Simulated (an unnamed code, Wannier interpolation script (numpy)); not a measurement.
# LaTe: Hall response under strain, part 2 of 2

How sensitive is the Hall response of LaTe to the lattice?

unnamed code; PBE, plane waves, spinors with spin–orbit coupling; Wannier interpolation.

So far, spin Hall conductivity: step 4 (interpolation on dense meshes) -66; step 7 (Berry-phase sums) -77.

### 9. The Wannier set

Level of this step: PBE plane-wave DFT on spinors with spin-orbit coupling, PAW potentials; Wannier functions (unnamed code).

The Wannier step is made anew for this run.

Trial orbitals: La 6s, La 5d, La 4f, Te 5s and Te 5p (34 spinor functions). The windows are counted from the Fermi energy of the run before: outer to 11.8 eV above it, frozen to 1.9 eV.

The input, input.yaml:

```yaml
crystal:
  lattice:
    - [0.0, 3.1523081, 3.1523081]
    - [3.1523081, 0.0, 3.1523081]
    - [3.1523081, 3.1523081, 0.0]
  atoms:
    - { symbol: La, position: [0.0, 0.0, 0.0] }
    - { symbol: Te, position: [0.5, 0.5, 0.5] }
kpoints:
  mp_grid: { grid: [6, 6, 6] }
scf:
  occupations: { method: fermi_dirac, width: 0.05 }
  n_extra_bands: 27
  max_iter: 120
hamiltonian:
  xc: pbe
magnetization:
  noncollinear: true
  spin_orbit: true
checkpoint:
  read: ck
output:
  wannier:
    kmesh: [4, 4, 4]
    projections:
      - { species: La, l: s, shell: 6 }
      - { species: La, l: d, shell: 5 }
      - { species: La, l: f, shell: 4 }
      - { species: Te, l: s, shell: 5 }
      - { species: Te, l: p, shell: 5 }
    seedname: w
    disentanglement: { window: [-0.21, 24.28], frozen_window: [-0.21, 14.3] }
```

Command:

```console
> dft run input.yaml --threads 2 --pin off --max-ram 5120MiB --backend cpu --events-out ev --progress --plain --runs-dir out
```

Numbers of over 12 decimals in the logs are rounded to 6 here.

The log of the run:

```text
[...]
Crystal: 2 atoms, lattice volume = 62.649 Å³
Basis set: ecut = 420 eV, 1243 PW (Γ)
Bands: 54, of which v1, the nominal top of the filled ones, is band 27 counted from 1 (26 counted from 0)
Symmetry: 48 space group operations + 48 with time reversal
[...]
k-points: 16 of 216
Projection manifold: j_resolved (fully-relativistic pseudo-atomic orbitals)
[...]
k-point 0: bands = [... 23 lower, 10.3680, 10.3680, 10.3680, 12.3063, 12.3063, 12.3063, 12.3063, 12.4006, ... 23 higher]
  k-point 1: bands = [... 23 lower, 9.4368, 9.6760, 9.6760, 12.4064, 12.4064, 12.6674, 12.6674, 12.7073, ... 23 higher]
  k-point 2: bands = [... 23 lower, 8.5042, 8.8391, 8.8391, 12.7916, 12.7916, 13.3682, 13.3682, 13.3944, ... 23 higher]
  k-point 15: bands = [... 23 lower, 8.8451, 9.1569, 9.1569, 11.9753, 11.9753, 13.4789, 13.4789, 13.7305, ... 23 higher]
[key lines of the parts left out:]
SCF converged after 2 iterations
Magnetization: |M| = 0.0000 μB,  M = (+0.0000, +0.0000, +0.0000) μB
Free energy (F): -13241.185595 eV
Fermi energy:    12.443588 eV
```

It took 20 s on 2 threads of Arm Neoverse V1, shared host; peak memory 0.68 GiB.

The run wrote the overlaps, projections and energies for the next step.

### 10. Interpolation on dense meshes

The script again builds its own model from the overlaps and sums it.

The input, berry.in:

```
seed = w
model = projections
fermi_energy = 12.44354
temperature = 100
threads = 2
electrons = 9
meshes = 20 20 20  48 48 48  68 68 68
reduce_mesh = true
outer_window = -0.21 23.14
frozen_window = -0.21 14.55
subspace_iterations = 15
spread_steps = 150
start = atomic
broadening = 0.2
bands_file = bands.tsv
path = 0 0 0  0.5 0 0.5  0.625 0.25 0.625  0.375 0.375 0.75  0 0 0  0.5 0.5 0.5
check_window = 1.5
```

Command:

```console
> python berry.py berry.in
```

The log of the run:

```text
Wannier interpolation of Berry-phase quantities

 bands 66, functions 34, k-points 64 (4 4 4), neighbours 8
 states in the outer window: 36 to 46; frozen: 22 to 28
 subspace: Omega_I = 50.3733 A^2 after 15 iterations; least singular value of the projections 6.43e-08; spread descent 150 steps; share on the trial orbitals 0.9722
 total spread 76.0246 A^2
   n      centre (A)                     spread (A^2)
   1    0.0121   -0.0288    0.7731     8.4698
   2   -0.0121    0.0293   -0.7725     8.4704
   3    0.0000   -0.0001    0.0037     2.4773
   4    0.0000    0.0001   -0.0037     2.4773
   5   -0.0008   -0.0001    0.0296     3.0648
   6    0.0008    0.0001   -0.0296     3.0648
[...]
sums are averaged over 96 operations of the point group (48 with time reversal)
 Fermi level of the model for 9 electrons at 100 K: 12.3586 eV (-85 meV from the typed one)

 bands on the path within 1.5 eV of the Fermi level: miss against the run's own, r.m.s. 38.4 meV, largest 227 meV (1182 levels)
 model ready after 18 s

 anomalous Hall conductivity at the Fermi level (S/cm)
   mesh            T = 0: yz          zx          xy    |  T: yz          zx          xy       seconds   points summed
   20   20   20          0.0         0.0         0.0  |         0.0         0.0         0.0       9.9      8000
   48   48   48          0.0         0.0         0.0  |         0.0         0.0         0.0       5.8      4608
   68   68   68          0.0         0.0         0.0  |         0.0         0.0         0.0      13.0     10560
 mesh 20 20 20: spin Hall z:xy x:yz y:zx     -67.3     -67.3     -67.3; orbital     379.6     379.6     379.6; Nernst   0.000   0.000   0.000
 mesh 48 48 48: spin Hall z:xy x:yz y:zx     -63.5     -63.5     -63.5; orbital     419.4     419.4     419.4; Nernst   0.000   0.000   0.000
 mesh 68 68 68: spin Hall z:xy x:yz y:zx     -62.6     -62.6     -62.6; orbital     426.1     426.1     426.1; Nernst   0.000   0.000   0.000
 largest part removed by the averaging on the shifted mesh 20 20 20 (noise of model and mesh): ahc 0, shc 19, ohc 121

 at the Fermi level, T = 100 K: states below 9.002, density of states 1.266 /eV a cell
[...]
plasma energies xx yy zz (eV):    5.403    5.403    5.403
[...]
spin Hall conductivity ((hbar/e) S/cm); rows current, columns field
   x         0.0        0.0        0.0
             0.0        0.0      -62.6
             0.0       62.6        0.0
   y         0.0        0.0       62.6
             0.0        0.0        0.0
           -62.6        0.0        0.0
   z         0.0      -62.6        0.0
            62.6        0.0        0.0
             0.0        0.0        0.0
 orbital (atom-centred) Hall conductivity ((hbar/e) S/cm); rows current, columns field
   x         0.0        0.0        0.0
             0.0        0.0      426.1
             0.0     -426.1        0.0
   y         0.0        0.0     -426.1
             0.0        0.0        0.0
           426.1        0.0        0.0
   z         0.0      426.1        0.0
          -426.1        0.0        0.0
             0.0        0.0        0.0
[...]
done after 46 s
```

Elapsed: 47 s, on 2 threads; peak memory 0.34 GiB; 78 s of CPU time.

Counting electrons on the dense mesh moves the Fermi energy by -85 meV from the typed one; the mesh and smearing of the self-consistent run and the miss of the model all enter. All sums of the script use the moved value.

The model follows the run's bands within 1.5 eV of the Fermi energy to 38 meV r.m.s. and 227 meV at worst, inside the 50 and 400 meV that were set as limits.

On the meshes from coarse to fine the spin Hall component z:xy at 100 K reads -67, -64 and -63 (hbar/e) S/cm. The last step changes it by about 1 %, so at the Fermi energy the sum has settled for this model.

### 11. The runs together

| run | spin Hall conductivity ((hbar/e) S/cm) | miss along the path near the Fermi energy, r.m.s. (eV) | core-minutes |
| --- | --- | --- | --- |
| unstrained | -66 | 0.0291 | 3.3 |
| volume strain +0.030 | -77 | 0.0270 | 3.1 |
| volume strain -0.060 | -63 | 0.0384 | 3.0 |

The runs together, line z:xy. Table of spin Hall conductivity, z:xy by shift of the Fermi energy, zero at the neutral filling; values in (hbar/e) S/cm:

| shift of the Fermi energy (eV) | unstrained | volume strain +0.030 | volume strain -0.060 |
| --- | --- | --- | --- |
| -1.50 | 15 | 3.9 | 5.7 |
| -1.40 | 7.5 | -2 | 0.1 |
| -1.30 | 1.4 | -7.5 | -2.9 |
| -1.20 | -3.1 | -11.9 | -4.8 |
| -1.10 | -6.4 | -15.2 | -5.9 |
| -1.00 | -8.9 | -17.6 | -6.2 |
| -0.90 | -10.8 | -19.6 | -6.2 |
| -0.80 | -12.3 | -21.4 | -6 |
| -0.65 | -14.5 | -24.3 | -6.2 |
| -0.55 | -16.2 | -26.5 | -6.7 |
| -0.45 | -18.4 | -29.2 | -7.9 |
| -0.35 | -21.1 | -32.5 | -10.1 |
| -0.25 | -25 | -37.1 | -13.9 |
| -0.15 | -30.9 | -44 | -20.5 |
| -0.05 | -51.4 | -62.7 | -40.3 |
| 0.00 | -66.2 | -76.6 | -62.6 |
| 0.05 | -76.2 | -92.2 | -55.2 |
| 0.15 | -86.1 | -107 | -50.1 |
| 0.25 | -90.5 | -114 | -46.2 |
| 0.35 | -106 | -133 | -45.1 |
| 0.45 | -131 | -160 | -85.7 |
| 0.55 | -173 | -248 | -130 |
| 0.65 | -252 | -351 | -158 |
| 0.80 | -396 | -455 | -227 |
| 0.90 | -423 | -483 | -283 |
| 1.00 | -523 | -767 | -365 |
| 1.10 | -751 | -1171 | -398 |
| 1.20 | -1151 | -1350 | -573 |
| 1.30 | -1303 | -1239 | -861 |
| 1.40 | -1048 | 438 | -1102 |
| 1.50 | 390 | 430 | -1162 |

The three components z:xy, x:yz and y:zx, in (ħ/e) S/cm:

| run | z:xy | x:yz | y:zx |
| --- | --- | --- | --- |
| unstrained | -66 | -66 | -66 |
| volume strain +0.030 | -77 | -77 | -77 |
| volume strain -0.060 | -63 | -63 | -63 |

### 12. What came out

```yaml
spin_hall_conductivity_z_xy_unstrained: -66 (hbar/e) S/cm, in doubt
spin_hall_conductivity_z_xy_volume_strain_plus_0p030: -77 (hbar/e) S/cm, in doubt
spin_hall_conductivity_z_xy_volume_strain_minus_0p060: -63 (hbar/e) S/cm, in doubt
```

In words: The three components, equal by symmetry, span -77 to -63 (ħ/e) S/cm over the 3 runs whose values stand. Atoms moved with the cell and were not relaxed. In doubt for unstrained: the spin Hall value (a trial orbital is missing at some k-point). In doubt for volume strain +0.030: the spin Hall value (a trial orbital is missing at some k-point). In doubt for volume strain -0.060: the spin Hall value (a trial orbital is missing at some k-point). Only the intrinsic part is computed; wherever there are carriers, scattering adds side-jump and skew parts of either sign.

[Logs and program files are shortened in this print: banners, set-up blocks, solver, clock and traceback lines can be left out without a mark of their own.]

[Logs are printed without paths, hosts, clocks, repeated set-up lines and the standing remarks that a program may print on its own settings, such as how far it seeks lower states.]

[Hosts, paths, dates, database ids (printed as entryN), source tags and the programs' standing remarks are cut or masked in the printed files.]

[Where a cell is said to come from a database of computed structures, the database is the Materials Project.]

[Lattice constants of own cells that a recipe calls measured were typed without a cited source.]
